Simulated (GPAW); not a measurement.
The Ag L₃ edge of atom 2 in AgI (Fm-3m), with 6 I at 3.03 Å (octahedral, site symmetry m-3m), was computed in 2 ways: full core hole (charged cell) and no core hole. Program and functional: GPAW, LDA, Gaussian full width 2.4 eV up to 4 eV, rising linearly to 3.5 eV at 25 eV; cells of 2 and 12 atoms (the run without a hole in the smaller).

Each run is counted from its own lowest empty level or Fermi level and scaled to a mean of 1 over its first 20 eV.

```csv
E (eV),run 1,run 2
-2.0,0.00,0.01
-1.0,0.01,0.03
0.0,0.05,0.08
1.0,0.18,0.18
2.0,0.37,0.30
3.0,0.41,0.30
4.0,0.49,0.33
5.0,0.83,0.63
6.0,1.10,0.93
7.0,1.03,0.94
8.0,0.90,0.86
9.0,0.92,0.91
10.0,0.91,1.03
11.0,1.04,1.14
12.0,1.37,1.33
13.0,1.60,1.57
14.0,1.43,1.57
15.0,1.06,1.42
16.0,0.97,1.37
17.0,1.27,1.36
18.0,1.59,1.37
19.0,1.67,1.52
20.0,1.53,1.75
21.0,1.31,1.86
22.0,1.23,1.78
23.0,1.41,1.65
24.0,1.76,1.57
25.0,1.98,1.54
26.0,1.81,1.51
27.0,1.33,1.41
28.0,0.90,1.28
29.0,0.75,1.21
30.0,0.90,1.21
31.0,1.22,1.25
32.0,1.56,1.30
```

Q: Which run is which?

Run 1: no core hole (area from −2 to 6 eV 2.9, main maxima 6.2 eV (1.11), 13.2 eV (1.60), 18.8 eV (1.68) and 25.2 eV (1.98)). Run 2: full core hole (charged cell) (area from −2 to 6 eV 2.3, main maxima 6.6 eV (0.97), 13.6 eV (1.61) and 21.0 eV (1.86)). With each curve scaled to its own mean, the area from −2 to 6 eV with the hole is 2.3 against 2.9, and the centre of weight from −1 to 20 eV moves by +0.3 eV (first and strongest maxima below 20 eV: 6.2 eV (1.11), 13.2 eV (1.60) and 18.8 eV (1.68) without the hole, 6.6 eV (0.97) and 13.6 eV (1.61) with it): the weight at the onset falls.

Run times and hardware (GPAW, LDA, AgI, cutoff 430 eV), all on 4 MPI ranks of Arm Neoverse V2, shared host:

| run | atoms | k-mesh | spectrum's k-mesh | empty bands | core hole | wall time |
| --- | --- | --- | --- | --- | --- | --- |
| SCF | 2 | 7×7×7 | – | – | – | 5.5 s |
| core-level spectrum | 2 | 7×7×7 | 4×4×4 | 37 | – | 14 s |
| core-level spectrum | 12 | 2×2×2 | 2×2×2 | 202 | FCH | 2.5 min |

[Banner, clock and machine lines of the logs are left out without a mark of their own.]

[Logs are printed without paths, hosts, clocks, repeated set-up lines and the standing remarks that a program may print on its own settings, such as how far it seeks lower states.]

[Hosts, paths, dates, database ids (printed as entryN), source tags and the programs' standing remarks are cut or masked in the printed files.]

[Lists of maxima count a maximum above −3 eV only where it reaches 4 % of the highest in the window and stands out from its surroundings by 2 % of it (1.5 % where it reaches 55 %); shoulders and weaker maxima are passed over, and of the rest the first, up to two pre-edge ones and the few strongest are named.]
